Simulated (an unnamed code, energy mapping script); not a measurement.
**MnSb: J from the energies of magnetic orders**

Wanted: the magnetic order of MnSb, its couplings and an estimate of its ordering temperature, by PBEsol.

Method: PBEsol, standard search for lower states, occupation width 0.2 eV, JTH files; plane waves, collinear spin, no spin–orbit coupling, in the unnamed code.

The database entry behind the starting cell differs from later determinations by our own check (a about 0.5 % long), so it need not match the best structure at ambient conditions.

**1. The structure**

It takes space group P6_3/mmc (No. 194, hexagonal). Conventional cell: a = 4.150 Å, b = 4.150 Å, c = 5.780 Å, α = 90.00°, β = 90.00°, γ = 120.00°. Nearest to Mn lie 6 Sb at 2.80 Å and 2 Mn at 2.89 Å. Sb has 6 Mn at 2.80 Å nearest. Farther neighbours are not listed.

Structure file:

```cif
data_structure
_symmetry_space_group_name_H-M 'P 1'
_symmetry_Int_Tables_number 1
_cell_length_a 4.1500
_cell_length_b 4.1500
_cell_length_c 5.7800
_cell_angle_alpha 90.000
_cell_angle_beta 90.000
_cell_angle_gamma 120.000
_cell_volume 86.21
loop_
_atom_site_label
_atom_site_type_symbol
_atom_site_fract_x
_atom_site_fract_y
_atom_site_fract_z
_atom_site_occupancy
Mn1 Mn 0.00000 0.00000 0.00000 1
Mn2 Mn 0.00000 0.00000 0.50000 1
Sb3 Sb 0.33333 0.66667 0.25000 1
Sb4 Sb 0.66667 0.33333 0.75000 1
```

A plain semilocal functional is the cheapest rung. It tends to spread open shells too far. Settings are also changed on purpose: standard search for lower states, occupation width 0.2 eV, JTH files.

**2. Which atoms carry moments**

One run in the crystal's own cell, under PBE with U = 3.6 eV on Mn d, shows which elements keep a moment. Transition or f elements with 0.3 μB or more enter the spin model; moments induced on other atoms do not.

The input, input.yaml:

```yaml
crystal:
  lattice:
    - [4.15, 0.0, 0.0]
    - [-2.075, 3.594005426, 0.0]
    - [0.0, 0.0, 5.78]
  atoms:
    - { symbol: Mn, position: [0.0, 0.0, 0.0], spin: 3.5 }
    - { symbol: Mn, position: [0.0, 0.0, 0.5], spin: 3.5 }
    - { symbol: Sb, position: [0.333333333, 0.666666667, 0.25] }
    - { symbol: Sb, position: [0.666666667, 0.333333333, 0.75] }
magnetization:
  spin_polarized: true
kpoints:
  mp_grid: { grid: [11, 11, 7] }
hamiltonian:
  xc: pbe
  hubbard: { sites: [{ species: Mn, l: d, u_eff: 3.6 }] }
scf:
  occupations: { method: fermi_dirac, width: 0.1 }
output:
  eigenvalues: true
```

On the command line:

```console
> dft run input.yaml --threads 2 --pin off --max-ram 5120MiB --backend cpu --events-out ev --progress --plain --runs-dir out
```

Numbers of over 12 decimals in the logs are rounded to 6 here.

What it wrote:

```text
Mn: projections on atomic orbitals take those of the free atom [Ne] 3s2 3p6 3d5 4s2, of charge +0.00 (hamiltonian.pseudopotentials.projection_atoms); the dataset's partial waves leave at most 9.0e-7 of an orbital's norm unspanned inside its sphere
Sb: projections on atomic orbitals take those of the free atom [Kr] 4d10 5s2 5p3, of charge +0.00 (hamiltonian.pseudopotentials.projection_atoms); the dataset's partial waves leave at most 3.6e-6 of an orbital's norm unspanned inside its sphere
Engine: dft, aarch64-unknown-linux-gnu
Pseudopotentials: kind: paw
Pseudopotential: Mn, paw, valence charge 15, recommended cutoff 420 eV (normal), Mn.paw
Pseudopotential: Sb, paw, valence charge 15, recommended cutoff 420 eV (normal), Sb.paw
Functional definition: PBE
  parameter kappa = 0.804
  parameter beta = 0.066725
  exchange = pbe_x(kappa = kappa, mu = beta*pi^2/3)
  correlation = pbe_c(beta = beta)
Crystal: 4 atoms, lattice volume = 86.209 Å³
Basis set: ecut = 420 eV, 1657 PW (Γ)
Bands: 41, of which v1, the nominal top of the filled ones, is band 30 counted from 1 (29 counted from 0)
Symmetry: 24 space group operations
Space group: P63/mmc (ITA 194), of the structure as read, at distance tolerance 4.4e-5 Å
Magnetic group: BNS 194.263 (UNI 1493), of the structure as read, at distance tolerance 4.4e-5 Å
k-points: 64 of 847
Non-local potential: Mn, projectors of the file, l = 0: 3, l = 1: 2, l = 2: 3, l = 3: 1
Non-local potential: Sb, projectors of the file, l = 0: 2, l = 1: 2, l = 2: 2, l = 3: 2
PAW form: soft (Blöchl's): semilocal exchange-correlation on the pseudo side does not see the compensation charge
PAW one-centre angular grid: Mn, 590 points (default); XC on 64 Gauss nodes
PAW one-centre angular grid: Sb, 590 points (default); XC on 64 Gauss nodes
Initial density: superposition of atomic densities (chi_scale 0.1, normalization cell)
Starting moments: Σ|m| = 7 μB on 2 of 4 sites
Initial wavefunctions: pseudopotential atomic-orbital guess
Functional: x = pbe(κ = 0.804, μ = 0.219515), c = pbe(β = 0.066725)
SCF iter   1: F=—  HF=-20762.597483 eV  |F-HF|=—  |Δ(HF+E_count)|=         —  Δρ=5.33e-2 (↑5.33e-2 ↓2.22e-2)  dr2=2.06e0  dr2_m=9.27e-1  M=7.483 μB ∫|m|=8.239 μB  β_m=1.00  ethr=3.10e-3  ⟨swp⟩=7.2  Hψ=21018  notcnv=0  defer=4
preconditioner: auto → Kerker (q_TF=auto, 2.568 Å⁻¹)  [metal: Δε(μ)=0.013 eV  Ē_g=8.075 eV  σ=0.100 eV  W_gap=0.03  n_scr=22 (ndim 8)  ℏωp=19.6 eV  f_vac=0.000  D(μ)=1.90/eV (n_scr^D=8)]
spin=Collinear: Kerker preconditioning applied to the charge; magnetization (m = ρ↑ − ρ↓) channel mixes plain (no charge-response kernel on spin).
[...]
SCF iter  10: F=—  HF=-20763.682247 eV  |F-HF|=—  |Δ(HF+E_count)|=   6.82e-5  Δρ=1.38e-4 (↑1.06e-4 ↓1.38e-4)  dr2=7.81e-5  dr2_m=2.40e-6  M=8.066 μB ∫|m|=9.242 μB  β_m=0.87  ethr=8.38e-7  ⟨swp⟩=2.0  Hψ=8653  notcnv=0  defer=185
SCF iter  11: F=—  HF=-20763.682246 eV  |F-HF|=—  |Δ(HF+E_count)|=   1.44e-6  Δρ=7.23e-5 (↑3.18e-5 ↓7.23e-5)  dr2=5.61e-6  dr2_m=1.36e-6  M=8.066 μB ∫|m|=9.241 μB  β_m=0.93  ethr=1.30e-7  ⟨swp⟩=2.0  Hψ=6635  notcnv=0  defer=186
SCF iter  12: F=—  HF=-20763.682246 eV  |F-HF|=—  |Δ(HF+E_count)|=   9.38e-7  Δρ=1.24e-5 (↑9.67e-6 ↓1.24e-5)  dr2=6.08e-7  dr2_m=5.47e-9  M=8.066 μB ∫|m|=9.240 μB  β_m=0.94  ethr=9.35e-9  ⟨swp⟩=2.0  Hψ=6604  notcnv=0  defer=186
SCF iter  13: F=—  HF=-20763.682246 eV  |F-HF|=—  |Δ(HF+E_count)|=   2.82e-8  Δρ=6.76e-6 (↑5.87e-6 ↓6.76e-6)  dr2=1.16e-7  dr2_m=7.74e-10  M=8.066 μB ∫|m|=9.240 μB  β_m=0.97  ethr=1.01e-9  ⟨swp⟩=2.6  Hψ=8672  notcnv=0  defer=186
SCF iter  14: F=-20763.682247 eV  HF=-20763.682247 eV  |F-HF|=1.84e-9  |Δ(HF+E_count)|=   1.69e-8  Δρ=1.55e-6 (↑1.43e-6 ↓1.55e-6)  dr2=1.19e-8  dr2_m=5.36e-11  M=8.066 μB ∫|m|=9.240 μB  ethr=1.67e-10  ⟨swp⟩=7.7  Hψ=14268  notcnv=0
SCF 1 converged in 14 iterations: F = -20763.682247 eV  dr2 = 1.19e-8
[...]
SCF converged after 14 iterations
Magnetization: 8.0662 μB (34.0331 up, 25.9669 down)
Absolute magnetization: 9.2497 μB (∫|ρ↑−ρ↓|, with the PAW one-centre terms)
Spin contamination: 0.6320 ħ² per cell (⟨S²⟩ above its minimum at these occupations)
Per-site moments (μB) at R_I (Å): [(4.158755, 1.154179), (4.158755, 1.154179), (-0.181764, 1.154179), (-0.181764, 1.154179)]
Free energy (F): -20763.682247 eV
Harris-Foulkes:  -20763.682247 eV  (|F-HF|=1.84e-9)
Internal energy: -20763.643249 eV  (E = F + TS)
E sigma→0 (E₀):  -20763.662748 eV
Entropy (-TS):   -0.038998 eV (-9.749 meV/atom)
Fermi energy:    12.375565 eV
--- Per-component energies (eV) ---
  E_band       = -854.951689
  E_kinetic    = 1017.294822
  E_local      = -7407.016518  (includes V_loc(G=0)·N_el)
  E_nonlocal   = 1226.769897
  E_hartree    = 3204.333215
  E_xc         = -501.581231
  E_vxc        = -480.019770  (∫ρ·V_xc dr)
  E_hubbard    = 2.152570  (on-site DFT+U / exact-exchange correction)
  E_vhub       = -15.373065  (the Hubbard potential's part of the band-sum identity)
  E_paw        = -11763.421284  (= ΣΔE_a)
  E_vpaw       = -1605.268936  (= ΣTr[D̂ρ^β])
  E_aug_tail   = -0.000022  (compensation charges beyond the density's cutoff)
  E_ewald      = -6542.174698
  E_smearing   = -0.038998  (= −TS)
  E_closure    = 0.000000  (closes the sum)
  Σ components = -20763.682247   (vs F -20763.682247, Δ=0.00e0)
--- Band table (eV; the first three rows and the last of 128) ---
  k-point 0 ↑: bands = [... 26 lower, 7.2079, 7.2079, 7.8036, 7.8036, 9.4695, 12.6156, 12.6156, 13.9269, ... 7 higher]
  k-point 1 ↑: bands = [... 26 lower, 7.1783, 7.1783, 7.7263, 7.7263, 9.5321, 12.7287, 12.7287, 13.9090, ... 7 higher]
  k-point 2 ↑: bands = [... 26 lower, 7.0930, 7.0930, 7.5296, 7.5296, 9.8613, 13.0197, 13.0197, 13.0549, ... 7 higher]
  k-point 63 ↓: bands = [... 26 lower, 13.8671, 14.0371, 14.0404, 14.1405, 14.4474, 14.4607, 15.0073, 15.0363, ... 7 higher]
Occupation matrices written to <dir>
```

It took 16 s on 2 threads of Arm Neoverse V2, shared host; peak memory 0.68 GiB.

Spin moment in the sphere by atom:

```csv
atom,spin moment in the sphere (μB)
Mn1,4.16
Mn2,4.16
Sb3,-0.18
Sb4,-0.18
```

The run ends ferromagnetic; Mn carries the moments.

**3. Run 1 (parallel; cell A, 4 atoms)**

Each cell gets its own parallel run on the same mesh, so that most of the mesh error cancels in the differences.

input.yaml, the sections that differ from step 2:

```yaml
hamiltonian:
  xc: pbesol
  pseudopotentials: { kind: paw, source: jth }
scf:
  occupations: { method: fermi_dirac, width: 0.2 }
  lower_state_search: standard
# crystal, magnetization, kpoints, output: as in step 2
```

What it wrote:

```text
Error: inconsistent input (hamiltonian.pseudopotentials.source, hamiltonian.xc, hamiltonian.pseudopotentials.xc_functional): this build's library has no table of `source: jth` for `kind: paw` and the PBEsol files: it has one for `kind: paw` and the PBE files, or for `kind: paw` and the LDA files. Leave `source` out
```

It took 0.02 s on 2 threads; peak memory 0.038 GiB.

The input was rejected at the start.

The program's message: “Error: inconsistent input (hamiltonian.pseudopotentials.source, hamiltonian.xc, hamiltonian.pseudopotentials.xc_functional): this build's library has no table of `source: jth` for `kind: paw` and the …”

**4. Parallel start in cell B (8 atoms)**

A new cell needs its own zero of energy.

input.yaml, the sections that differ from step 3:

```yaml
crystal:
  lattice:
    - [-4.15, 0.0, 0.0]
    - [0.0, 0.0, -5.78]
    - [0.0, -7.188010852, 0.0]
  atoms:
    - { symbol: Mn, position: [0.5, 0.0, 0.5], spin: 3.5 }
    - { symbol: Mn, position: [0.0, 0.0, 0.0], spin: 3.5 }
    - { symbol: Mn, position: [0.5, 0.5, 0.5], spin: 3.5 }
    - { symbol: Mn, position: [0.0, 0.5, 0.0], spin: 3.5 }
    - { symbol: Sb, position: [0.500000001, 0.75, 0.166666666] }
    - { symbol: Sb, position: [0.0, 0.75, 0.666666666] }
    - { symbol: Sb, position: [0.0, 0.25, 0.333333334] }
    - { symbol: Sb, position: [0.499999999, 0.25, 0.833333334] }
kpoints:
  mp_grid: { grid: [9, 7, 6] }
# magnetization, hamiltonian, scf, output: as in step 3
```

What it wrote:

```text
Error: inconsistent input (hamiltonian.pseudopotentials.source, hamiltonian.xc, hamiltonian.pseudopotentials.xc_functional): this build's library has no table of `source: jth` for `kind: paw` and the PBEsol files: it has one for `kind: paw` and the PBE files, or for `kind: paw` and the LDA files. Leave `source` out
```

Run time: 0.02 s. Hardware: 2 threads; peak memory 0.039 GiB.

The input was rejected at the start.

The program's message: “Error: inconsistent input (hamiltonian.pseudopotentials.source, hamiltonian.xc, hamiltonian.pseudopotentials.xc_functional): this build's library has no table of `source: jth` for `kind: paw` and the …”

**5. Mapping onto a Heisenberg model**

Each energy difference is a sum of couplings weighted by the pairs that the order reverses. A few near shells are fitted to the differences by least squares. Energies are those extrapolated to zero occupation width, not the free energies F.

No pair of orders in one cell converged with its signs kept, so no coupling can be fitted.

**6. What came out**

| Item | Value |
| --- | --- |
| couplings | not obtained |

**Reading.** The program refused these inputs, so nothing was computed.

2 further runs of the session are left out of this account and of its counts and ranges: runs hit by known faults of a program or its files, repeats, responses too ill-conditioned to give a U, cells squeezed past sense, harmless faults, or fits whose shells could not be counted again from the structure.

[Logs and program files are shortened in this print: banners, set-up blocks, solver, clock and traceback lines can be left out without a mark of their own.]

[Logs are printed without paths, hosts, clocks, repeated set-up lines and the standing remarks that a program may print on its own settings, such as how far it seeks lower states.]

[Hosts, paths, dates, database ids (printed as entryN), source tags and the programs' standing remarks are cut or masked in the printed files.]

[Where a cell is said to come from a database of computed structures, the database is the Materials Project.]
